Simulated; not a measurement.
# Formation energy and levels of the substitutional impurity Be_Ga in GaN (P6_3mc), part 2 of 2

Aim: at which Fermi levels does Be_Ga in GaN (P6_3mc) change its charge? The model is a cell of 72 host atoms with 1 Ga taken out and 1 Be put in.

Place-levels on r2SCAN runs: charge-transition levels and formation energies with image-charge correction and potential alignment at the atomic sites; PAW set soft_1.

So far. Step 3 (place-levels, r2SCAN): Under r2SCAN the gap is 2.35 eV, (+1/0) 0.00 (with band filling), (0/−1) 0.07 eV.

## (3) place-levels, r2SCAN (continued)

Limit set by the element alone; other compounds of these elements are not counted. Chemical potentials from the elements' reference states: N 0.00 eV, Ga -1.31 eV, Be 0.00 eV. Formation energies (N-rich), with the Fermi level at the valence top and at the conduction bottom (gap 2.35 eV):

```csv
charge,at valence top (eV),at conduction bottom (eV),correction included (eV)
+1,0.04,2.39,-0.39
0,0.04,0.04,0.00
−1,0.11,-2.24,0.39
```

Fermi level (eV), lowest formation energy (eV) and a bar from the least value:
```
     0.00       0.04 ##############################
     0.21      -0.10 ############################
     0.43      -0.32 #########################
     0.64      -0.53 #######################
     0.85      -0.74 ####################
     1.07      -0.96 #################
     1.28      -1.17 ##############
     1.50      -1.39 ###########
     1.71      -1.60 ########
     1.92      -1.81 ######
     2.14      -2.03 ###
     2.35      -2.24
```

## (4) Effect of the sampling

The relaxations' own energies give the levels at their sampling, for comparison.

The input, levels.relax_mesh.yaml:

```yaml
host:
  run: host.relax.run
states: [qm1.relax.run, q0_M1.relax.run, qp1.relax.run, qp1_M2.relax.run]
chemical_potentials:
  Ga:
    energy: -3790.270342
    dataset: <sha256 of the dataset>
  Be:
    energy: -93.340556
    dataset: "<sha256 of the dataset>"
```

Started as:

```console
dft place-levels levels.relax_mesh.yaml -- --threads 4 --pin off --max-ram 15073MiB
```

It took 0.15 s on 4 threads of Arm Neoverse V1, shared host.

Levels between neighbouring charges, in eV above the valence top:

```csv
,gap (eV),(+1/0),(0/−1)
"one point at (¼, ¼, ¼)",2.36,0.00,-0.02
a 2×2×2 shifted mesh,2.35,0.00,0.07
```

Going from one point at (¼, ¼, ¼) to a 2×2×2 shifted mesh moves the levels that carry no band-filling term by up to 0.09 eV and formation energies against the elements by up to 0.12 eV; band-filling terms, which differ between samplings, are in these energies.

## (5) Placing the levels, PBEsol

PBEsol on the same structure is run to see how far the result rests on the functional, though not on the errors that semilocal functionals share.

The input, qm1.pbesol/input.yaml:

```yaml
crystal:
  checkpoint: "../qm1.relax.run"
  host: checkpoint
total_charge: -1
basis:
  ecutwfc: 420
  xc_grid: 2
hamiltonian:
  xc: pbesol
  pseudopotentials: { kind: paw, paw: { folder: soft_1 }, xc_functional: pbe }
kpoints:
  mp_grid: { grid: [2, 2, 2], shift: [0.5, 0.5, 0.5] }
scf:
  occupations: { method: fermi_dirac, width: 0.01 }
  max_iter: 60
output:
  forces: true
  eigenvalues: true
  charged_corrections:
    epsilon: [5.83, 5.83, 6.02]
    static_epsilon: [10.1, 10.1, 11.19]
    defect_position: [0.444444, 0.555556, 0.499553]
checkpoint:
  write: "../qm1.pbesol.run"
  compress: false
  write_wavefunctions: false
  write_every: 100000
```

The job ended after 2 min (4 threads; peak memory 5.3 GiB).

The input, levels.pbesol.yaml:

```yaml
host:
  run: host.pbesol.run
  levels_from: { run: edges.pbesol.run }
states: [qm1.pbesol.run, q0_M1.pbesol.run, qp1.pbesol.run, qp1_M2.pbesol.run]
geometry_from:
  qm1.pbesol.run: qm1.relax.run
  q0_M1.pbesol.run: q0_M1.relax.run
  qp1.pbesol.run: qp1.relax.run
  qp1_M2.pbesol.run: qp1_M2.relax.run
  host.pbesol.run: host.relax.run
chemical_potentials:
  Ga:
    energy: -3743.205341
    dataset: <sha256 of the dataset>
  Be:
    energy: -90.352564
    dataset: "<sha256 of the dataset>"
```

Started as:

```console
dft place-levels levels.pbesol.yaml -- --threads 4 --pin off --max-ram 15073MiB
```

It took 0.31 s on 4 threads.

Under PBEsol the gap is 1.88 eV, (+1/0) 0.00 (with band filling), (0/−1) 0.06 eV.

## (6) Cost and result

Levels between neighbouring charges, in eV above each run's own valence top:

```csv
,gap (eV),(+1/0),(0/−1),CPU time a state at this stage (restarts are quicker than cold starts)
"r2SCAN, 2×2×2 shifted mesh",2.35,0.00,0.07,20 min
"PBEsol on r2SCAN structures, 2×2×2 shifted mesh",1.88,0.00,0.06,12 min
```

## (7) Outcome

- gap of the host: 2.35 eV (r2SCAN)
- level (plus 1/0): 0.00 eV below the valence top (-0.23 eV above the valence top without the band-filling term)
- level (0/minus 1): 0.07 eV above the valence top
- lowest of the charges placed, just above the valence top (0.02 eV): 0
- lowest of the charges placed, just below the conduction bottom (0.02 eV): −1
- lowest formation energy at mid-gap of the charges run, Ga-rich: 0.24 eV
- lowest formation energy at mid-gap of the charges run, N-rich: -1.06 eV

What this shows: Of the charges placed (−1, 0 and +1), the lowest changes at 0.07 eV (0/−1) above the valence top, in a gap of 2.35 eV. (0/−1) lies nearer to a band edge than the share of the finite-size correction in it (0.39 eV), and that correction holds for a localised charge alone. (0/−1) lies 0.07 eV from a band edge, less than the doubt on such levels. Charges below −1 were not placed, so these runs say nothing of levels that involve them. States placed: +1 at 0 μB and 2 μB; 0 at 1 μB; −1 at 0 μB. Other spin states or structures, where not listed, weren't placed. The program finds carriers beyond a band edge of the host and adds a band-filling term at charge +1 (-0.22 eV); steps to such a charge show no bound level, and a defect level inside a band would be read the same way. Be is taken at its element; compounds, which aren't counted here, bound the chemical potentials and would shift these formation energies. Going from one point at (¼, ¼, ¼) to a 2×2×2 shifted mesh moves the levels that carry no band-filling term by up to 0.09 eV and formation energies against the elements by up to 0.12 eV; band-filling terms, which differ between samplings, are in these energies. The program doubts the alignment of potentials for at least one state, a sign that the cell is small. Limits: r2SCAN makes the gap too small and tends to spread out bound carriers; where a gas molecule sets a chemical potential or the host's formation energy, its binding is uncorrected; force components of up to 0.37 eV/Å remain in a run at the final settings.

Calculation against experiment:

| quantity | measured | PBEsol | r2SCAN |
| --- | --- | --- | --- |
| band gap (least gap of the host) (eV) | 3.51 | 1.88 (-1.63 eV) | 2.35 (-1.16 eV) |

Measured values from arxiv:1708.04036 (2017).

Verdict: For the band gap, of the levels listed nearest comes r2SCAN (-1.16 eV, a clear miss) and farthest PBEsol (-1.63 eV, a clear miss). Local and semilocal functionals usually give gaps below the measured ones. Zero-point and thermal motion shift the measured gap.

[Logs are printed without paths, hosts, clocks, repeated set-up lines and the standing remarks that a program may print on its own settings, such as how far it seeks lower states.]

[Hosts, paths, dates, database ids (printed as entryN), source tags and the programs' standing remarks are cut or masked in the printed files.]

[Where a table of states has a column of steps, it counts the stored structures, which are thinned; the runs took as many ionic steps or more.]

[A defect's name tells the site on which it was built; relaxed atoms can leave that site.]

[For some hosts the program warned that the k-mesh of the response run may be too coarse for force constants and the static dielectric constant; such warnings are not shown here.]
